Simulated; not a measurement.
## HfPbO3 (Pm-3m): following an unstable mode

Aim: this structure of HfPbO3 (Pm-3m) is to be tested for unstable modes, and one is followed downhill.

Method: DFT PBEsol, scalar-relativistic, plane waves, PAW; PAW set soft_1.

Most raw output is cut from this account.

### Step 1. Starting point

Symmetry: Pm-3m, No. 221, cubic system. Conventional cell: a = 4.119 Å, b = 4.119 Å, c = 4.119 Å, α = 90.00°, β = 90.00°, γ = 90.00°. Hf has 6 O at 2.06 Å nearest. Nearest to Pb lie 12 O at 2.91 Å. Nearest to O lie 2 Hf at 2.06 Å. Farther neighbours and most contacts between anions are not listed.

Structure file:

```cif
data_structure
_symmetry_space_group_name_H-M 'P 1'
_symmetry_Int_Tables_number 1
_cell_length_a 4.1192
_cell_length_b 4.1192
_cell_length_c 4.1192
_cell_angle_alpha 90.000
_cell_angle_beta 90.000
_cell_angle_gamma 90.000
_cell_volume 69.90
loop_
_atom_site_label
_atom_site_type_symbol
_atom_site_fract_x
_atom_site_fract_y
_atom_site_fract_z
_atom_site_occupancy
Hf1 Hf 0.50000 0.50000 0.50000 1
Pb2 Pb 0.00000 0.00000 0.00000 1
O3 O 0.00000 0.50000 0.50000 1
O4 O 0.50000 0.00000 0.50000 1
O5 O 0.50000 0.50000 0.00000 1
```

### Step 2. Zone-centre response

The cell comes from relaxations at this level that are not shown. The zone centre is the only wavevector solved here; it holds the modes that light can see, as far as symmetry allows. The response to a homogeneous field gives the Born charges and the dielectric tensor, and its change with displacement the Raman tensors.

The input, input.yaml:

```yaml
crystal:
  lattice:
    - [4.1192472419, 0.0, 0.0]
    - [0.0, 4.1192472419, 0.0]
    - [0.0, 0.0, 4.1192472419]
  atoms:
    - { symbol: Hf, position: [0.5, 0.5, 0.5] }
    - { symbol: Pb, position: [0.0, 0.0, 0.0] }
    - { symbol: O, position: [0.0, 0.5, 0.5] }
    - { symbol: O, position: [0.5, 0.0, 0.5] }
    - { symbol: O, position: [0.5, 0.5, 0.0] }
kpoints:
  mp_grid: { grid: [12, 12, 12] }
hamiltonian:
  xc: pbesol
  pseudopotentials: { kind: paw, paw: { folder: soft_1 }, xc_functional: pbe }
scf:
  occupations: { method: fixed }
output:
  eigenvalues: true
phonons:
  method: dfpt
  dielectric: true
  rigid_motions: translations
  raman: true
```

The run is started by

```
$ dft run input.yaml --threads 4 --pin off --max-ram 10240MiB --backend cpu --events-out ev --progress --plain --runs-dir out
```

The job ended after 9.5 min (4 threads of Arm Neoverse V1, shared host; peak memory 4.8 GiB; 37 min of CPU time).

Numbers from this step:

- gap on the k-mesh: 2.380 eV
- volume per atom: 13.98 Å³
- sum-rule residual before enforcement: 7.00e-5 eV/Å²
- miss of the charge sum rule: 0.001015 e
- estimated error of the dielectric tensor: 0.01888
- estimated error of the Born charges: 0.02753 e
- point group: m-3m
- highest optical mode at the zone centre (no LO-TO term): 568.9 cm⁻¹
- lowest optical zone-centre mode: -119.1 cm⁻¹
- mean high-frequency dielectric constant: 6.763
- largest Born charge (third of the trace): 5.712 e
- top of the zone-centre spectrum with the field: 680.0 cm⁻¹

Without the LO-TO term. Patterns of degenerate modes are one choice out of their space. Modes at Γ, with each element's share of the kinetic energy (negative means imaginary):

```
mode  frequency (cm⁻¹)  symmetry  Hf %  Pb %  O %
   1            -119.1       T1u     5    33   62
   2            -119.1       T1u     5    33   62
   3            -119.1       T1u     5    33   62
   4               0.0  acoustic    41    48   11
   5               0.0  acoustic    41    48   11
   6               0.0  acoustic    41    48   11
   7             108.7       T2u     0     0  100
   8             108.7       T2u     0     0  100
   9             108.7       T2u     0     0  100
  10             140.8       T1u    51    19   30
  11             140.8       T1u    51    19   29
  12             140.8       T1u    51    19   29
  13             568.9       T1u     2     0   98
  14             568.9       T1u     2     0   98
  15             568.9       T1u     2     0   98
```

Displacements in mode 3 (-119.1 cm⁻¹), the largest set to 1:
```
Hf1  0.02 -0.06 -0.13
Pb2 -0.05  0.13  0.30
O3   0.07 -0.44 -1.00
O4   0.15 -0.20 -1.00
O5   0.15 -0.44 -0.45
```

Displacements in mode 11 (140.8 cm⁻¹), the largest set to 1:
```
Hf1 -0.06  0.03  0.56
Pb2  0.03 -0.02 -0.32
O3   0.01 -0.05 -1.00
O4   0.11 -0.01 -1.00
O5   0.11 -0.05 -0.13
```

Before it was imposed, the acoustic sum rule was missed by 7.0e-5 eV/Å² and the charge sum rule by 0.0010 e. Small misses are needed for a sound result but don't prove that mesh and cutoff are converged. The lowest optical mode is imaginary, 119.1i cm⁻¹, so the energy falls along it.

### Step 3. The mode frozen in, largest atomic shift 0 Å

The mode followed lies at Γ with frequency 119.1i cm⁻¹ and is 3-fold degenerate, the softest among the wavevectors solved. At small amplitude the distorted cell has space group no. 99 by a symmetry search on the positions. The undistorted cell that holds it gives the zero of energy on the same k mesh.

input.yaml: that of step 2 with these lines changed.

```diff
@@ -17,9 +17,6 @@
 scf:
-  occupations: { method: fixed }
+  occupations: { method: gaussian, width: 0.02 }
 output:
+  forces: true
+  stress: true
   eigenvalues: true
-phonons:
-  method: dfpt
-  dielectric: true
-  rigid_motions: translations
-  raman: true
```

The job ended after 4.2 s (4 threads; peak memory 0.48 GiB).

Numbers from this step:

| Quantity | Value |
| --- | --- |
| pressure | -0.002879 GPa |
| energy from the undistorted cell | 0 meV/atom |

At this level the gap is 2.38 eV on the k-mesh of the self-consistent run, which can miss the band edges.

### Step 4. The mode frozen in, largest atomic shift 0.32 Å

The atoms are moved along the unstable eigenvector, the largest shift by 0.32 Å, with the cell fixed.

input.yaml, the sections that differ from step 3:

```yaml
crystal:
  lattice:
    - [4.1192472419, 0.0, 0.0]
    - [0.0, 4.1192472419, 0.0]
    - [0.0, 0.0, 4.1192472419]
  atoms:
    - { symbol: Hf, position: [0.5, 0.5101169976, 0.5] }
    - { symbol: Pb, position: [0.0, -0.0234060633, 0.0] }
    - { symbol: O, position: [0.0, 0.5776840964, 0.5] }
    - { symbol: O, position: [0.5, 0.0348933159, 0.5] }
    - { symbol: O, position: [0.5, 0.5776840964, 0.0] }
# kpoints, hamiltonian, scf, output: as in step 3
```

Run time: 16 s. Hardware: 4 threads; peak memory 0.62 GiB; 64 s of CPU time.

This step gave:

```yaml
pressure: 0.2993 GPa
gap_on_the_k_mesh: 2.244 eV
energy_from_the_undistorted_cell: -15.99 meV/atom
```

The energy, extrapolated to zero smearing, is -15.99 meV/atom against the undistorted cell.

The run ends at a pressure of 0.30 GPa, with forces up to 0.75 eV/Å.

### Step 5. Energy along the mode, all amplitudes (two of the runs are shown above)

An imaginary frequency means negative curvature, so the energy should fall and then rise again as anharmonic terms take over.

This step gave:

- depth at the lowest point sampled: 15.99 meV/atom
- largest atomic shift at that point: 0.32 Å

Energy from the parent against largest atomic shift:

```
largest atomic shift (Å)  energy from the parent (meV/atom)
                   0.000                                  0
                   0.040                             -0.472
                   0.080                              -1.84
                   0.140                              -5.25
                   0.220                              -11.0
                   0.320                              -16.0
                   0.450                              -8.24
                   0.600                               40.8
```

Displacement at unit largest shift by atom:

```
atom  x (Å)  y (Å)  z (Å)  size
 Hf1   0.00   0.13   0.00  0.13
 Pb2   0.00  -0.30   0.00  0.30
  O3   0.00   1.00   0.00  1.00
  O4   0.00   0.45   0.00  0.45
  O5   0.00   1.00   0.00  1.00
```

The lowest of the steps tried is at 0.32 Å, 16.0 meV/atom below the parent; the bottom of the well need not coincide with a step.

### Step 6. Relaxation from the frozen mode

Starting from the lowest point found, all atoms and the cell are let go, so that strain and other modes of the same symmetry can join in.

input.yaml: that of step 4 with these lines changed.

```diff
@@ -17,3 +17,3 @@
 scf:
-  occupations: { method: gaussian, width: 0.02 }
+  occupations: { method: fixed }
 output:
@@ -22 +22,6 @@
   eigenvalues: true
+relax:
+  adjacent_minimum: "off"
+  f_tol: 0.002
+  max_steps: 120
+  cell: { stress_tol: 0.03 }
```

Run time: 2.8 min. Hardware: 4 threads; peak memory 0.67 GiB; 11 min of CPU time.

The steps of the relaxation:

| step | energy less that of the first step (eV) | largest force component (eV/Å) | pressure (GPa) | volume (Å³) |
| --- | --- | --- | --- | --- |
| 1 | 0.0000 | 0.7468 | 0.30 | 69.90 |
| 2 | -0.0158 | 0.5675 | 1.34 | 70.99 |
| 3 | -0.0558 | 0.1078 | -0.08 | 70.71 |
| 4 | -0.0575 | 0.0429 | -0.02 | 70.71 |
| 5 | -0.0589 | 0.0851 | 0.00 | 70.69 |
| 6 | -0.0593 | 0.0136 | 0.07 | 70.69 |
| 7 | -0.0592 | 0.0046 | -0.07 | 70.75 |
| 8 | -0.0593 | 0.0006 | 0.00 | 70.72 |
| 9* | -0.0618 | 0.0026 | 0.06 | 70.72 |
| 10 | -0.0617 | 0.0005 | 0.01 | 70.75 |
| 11* | -0.0618 | 0.0004 | 0.01 | 70.75 |

Relaxation steps marked * repeat the geometry before them on a plane-wave basis chosen anew for their cell, so energy and pressure can jump there.

The run keeps the 8 symmetry operations that it works with, so distortions that break them were not tested.

```csv
"conventional cell, symmetrised",before,after,change
a (Å),4.119,4.105,-0.4 %
b (Å),4.119,4.105,-0.4 %
c (Å),4.119,4.199,+1.9 %
volume (Å³/atom),13.98,14.15,+1.2 %
```

The atoms that moved most (Å, as changes of fractional coordinates times the final cell):

```csv
atom,dx,dy,dz,length
Pb2,0.000,-0.117,0.000,0.117
O4,0.000,0.044,0.000,0.044
Hf1,0.000,0.029,0.000,0.029
O3,0.000,0.022,0.000,0.022
O5,0.000,0.022,0.000,0.022
```

This step gave:

```
pressure          : 0.008939 GPa
gap on the k-mesh : 2.163 eV
volume per atom   : 14.15 Å³
```

The distorted start has space group P4mm; the relaxation ends in P4mm.

### Step 7. The new phase in its own primitive cell

The relaxed structure is symmetrised, reduced to its primitive cell and relaxed tightly, as its phonons need.

input.yaml, the sections that differ from step 6:

```yaml
crystal:
  lattice:
    - [4.1045251758, 0.0, 0.0]
    - [0.0, 4.1045251758, 0.0]
    - [0.0, 0.0, 4.1993556054]
  atoms:
    - { symbol: Hf, position: [0.5, 0.5, 0.4830474126] }
    - { symbol: Pb, position: [0.0, 0.0, 0.0512418842] }
    - { symbol: O, position: [0.0, 0.5, 0.4170047493] }
    - { symbol: O, position: [0.5, 0.5, 0.9547287615] }
    - { symbol: O, position: [0.5, 0.0, 0.4170047493] }
kpoints:
  mp_grid: { grid: [8, 8, 8] }
relax:
  adjacent_minimum: "off"
  f_tol: 0.001
  max_steps: 60
  cell: { stress_tol: 0.01 }
# hamiltonian, scf, output: as in step 6
```

It took 19 s on 4 threads; peak memory 0.48 GiB; 74 s of CPU time.

Little changed from the start: no atom moved by 0.005 Å and no cell edge by 0.1 %.

This step gave:

```yaml
pressure: -0.003424 GPa
direct_gap_on_mesh: 2.607 eV
```

The largest force component left is 0.95 meV/Å and the pressure is -0.003 GPa, within the tolerances set. The cell now holds 14.15 Å³/atom.

### Step 8. Modes of the new phase, k-mesh 8×8×8

A relaxed structure may still be a saddle point, so its zone-centre modes are computed. The response to a homogeneous field gives the Born charges and the dielectric tensor, and its change with displacement the Raman tensors.

input.yaml, the sections that differ from step 7:

```yaml
crystal:
  lattice:
    - [4.1045863834, 0.0, 0.0]
    - [0.0, 4.1045863834, 0.0]
    - [0.0, 0.0, 4.1996241712]
  atoms:
    - { symbol: Hf, position: [0.5, 0.5, 0.4830344343] }
    - { symbol: Pb, position: [0.0, 0.0, 0.0512654764] }
    - { symbol: O, position: [0.0, 0.5, 0.4170135672] }
    - { symbol: O, position: [0.5, 0.5, 0.9547005117] }
    - { symbol: O, position: [0.5, 0.0, 0.4170135672] }
output:
  eigenvalues: true
phonons:
  method: dfpt
  dielectric: true
  rigid_motions: translations
  raman: true
# kpoints, hamiltonian, scf: as in step 7
# relax: removed
```

The job ended after 11 min (4 threads; peak memory 2.7 GiB; 44 min of CPU time).

Numbers from this step:

* sum-rule residual before enforcement: 5.93e-5 eV/Å²
* miss of the charge sum rule: 0.002365 e
* estimated error of the dielectric tensor: 0.01803
* estimated error of the Born charges: 0.02974 e
* point group: 4mm
* highest optical mode at the zone centre (no LO-TO term): 556.8 cm⁻¹
* lowest optical zone-centre mode: -55.52 cm⁻¹
* mean high-frequency dielectric constant: 6.105
* largest Born charge (third of the trace): 5.519 e
* top of the zone-centre spectrum with the field: 672.9 cm⁻¹

Without the LO-TO term. Patterns of degenerate modes are one choice out of their space. The modes at Γ (shares of kinetic energy by element, %) (negative means imaginary):

| mode | frequency (cm⁻¹) | symmetry | Hf % | Pb % | O % |
| --- | --- | --- | --- | --- | --- |
| 1 | -55.5 | E | 16 | 44 | 40 |
| 2 | -55.5 | E | 16 | 44 | 40 |
| 3 | 0.0 | acoustic | 41 | 48 | 11 |
| 4 | 0.0 | acoustic | 41 | 48 | 11 |
| 5 | 0.0 | acoustic | 41 | 48 | 11 |
| 6 | 112.6 | A1 | 41 | 52 | 7 |
| 7 | 169.1 | E | 38 | 7 | 55 |
| 8 | 169.1 | E | 38 | 7 | 55 |
| 9 | 195.4 | E | 3 | 1 | 96 |
| 10 | 195.4 | E | 3 | 1 | 96 |
| 11 | 243.2 | A1 | 15 | 0 | 84 |
| 12 | 250.2 | B1 | 0 | 0 | 100 |
| 13 | 555.0 | A1 | 2 | 0 | 98 |
| 14 | 556.8 | E | 2 | 0 | 98 |
| 15 | 556.8 | E | 2 | 0 | 98 |

Displacements in mode 1 (-55.5 cm⁻¹), the largest set to 1:
```
Hf1 -0.12 -0.26  0.00
Pb2  0.18  0.41  0.00
O3  -0.21 -0.86  0.00
O4  -0.44 -1.00  0.00
O5  -0.37 -0.48  0.00
```

Displacements in mode 14 (556.8 cm⁻¹), the largest set to 1:
```
Hf1  0.00 -0.05  0.00
Pb2  0.00 -0.01  0.00
O3   0.00 -0.21  0.00
O4   0.00 -0.19  0.00
O5   0.00  1.00  0.00
```

Optical modes at the zone centre, without and with the macroscopic field of the longitudinal modes; each column is sorted by frequency, so a row need not hold one and the same mode. Modes with and without the field, by row:

```csv
rank among optical modes,no field (cm⁻¹),"q along (1, 0, 0) (cm⁻¹)","q along (0, 0, 1) (cm⁻¹)"
1,-55.5,-55.5,-55.5
2,-55.5,90,-55.5
3,112.6,112.6,117.6
4,169.1,169.1,169.1
5,169.1,195.1,169.1
6,195.4,195.4,195.4
7,195.4,243.2,195.4
8,243.2,250.2,250.2
9,250.2,359.4,387.3
10,555,555,556.8
11,556.8,556.8,556.8
12,556.8,666.8,672.9
```

Born charge (rows field, columns displacement) (e), principal values of the symmetric part by kind of site:

```csv
atom,atoms with these values,low,middle,high,mean
Hf1,1,5.43,5.43,5.69,5.52
Pb2,1,2.88,3.90,3.90,3.56
O3,2,-4.37,-2.68,-2.06,-3.04
O4,1,-4.45,-2.28,-2.28,-3.01
```

In full for Hf1:

```
5.43 0.00 0.00
0.00 5.43 0.00
0.00 0.00 5.69
```

High-frequency dielectric tensor:

```
6.24 0.00 0.00
0.00 6.24 0.00
0.00 0.00 5.84
```

Transverse modes; imaginary modes are left out. Infrared lines, with heights relative to the strongest:

```csv
position (cm⁻¹),label,relative intensity
113,A1,2.5
169,E,100
195,E,1.1
243,A1,69
250,B1,0.0
555,A1,45
557,E,88
```

Activity x (w_L - w)^4 (n + 1)/w, 532 nm, 300 K; imaginary modes are left out; modes without the macroscopic field alone. Lines of the Raman spectrum (strongest = 100):

```csv
position (cm⁻¹),label,relative intensity
113,A1,100
169,E,3.3
195,E,45
243,A1,60
250,B1,20
555,A1,24
557,E,21
```

Before it was imposed, the acoustic sum rule was missed by 5.9e-5 eV/Å² and the charge sum rule by 0.0024 e. Small misses are needed for a sound result but don't prove that mesh and cutoff are converged. The lowest optical mode is imaginary, 55.5i cm⁻¹, so the energy falls along it.

### Step 9. Summary of results

```yaml
unstable_mode_of_the_parent: q = (0, 0, 0), 119i cm⁻¹
depth_at_the_lowest_point_sampled: 16.0 meV/atom
largest_atomic_shift_at_that_point: 0.32 Å
space_group_reached_within_0p01_a: P4mm
energy_gained_over_the_parent_first_relaxation_on_the_mesh_of_the_frozen_mode: 28.3 meV/atom
volume_per_atom_phase_reached: 14.2 Å³
gap_on_the_k_mesh_phase_reached: 2.16 eV
lowest_optical_zone_centre_mode_phase_reached: -55.5 cm⁻¹
highest_optical_mode_at_the_zone_centre_no_lo_to_term_phase_reached: 557 cm⁻¹
```

Along this mode the structure falls into P4mm, 28.3 meV/atom below the parent. At the parent's cell the well is 15.99 meV/atom deep on the steps tried, with its lowest point at a shift of 0.32 Å. Relaxing atoms and cell changes the gain by +12.36 meV/atom against the lowest step (energies at zero smearing). The new phase still has an imaginary mode at the zone centre of its cell, so it is a saddle point on the way to a lower structure. Of the 3 patterns followed to their end from this parent, this one ends 9.15 meV/atom above the lowest, R3m. Each path keeps the symmetry of its pattern, so a lower phase may lie along a pattern not tried. Spin-orbit coupling is left out, which can matter for the heavy elements here. The PAW files were made for PBE and serve the other functionals too.

[Logs are printed without paths, hosts, clocks, repeated set-up lines and the standing remarks that a program may print on its own settings, such as how far it seeks lower states.]

[Hosts, paths, dates, database ids (printed as entryN), source tags and the programs' standing remarks are cut or masked in the printed files.]
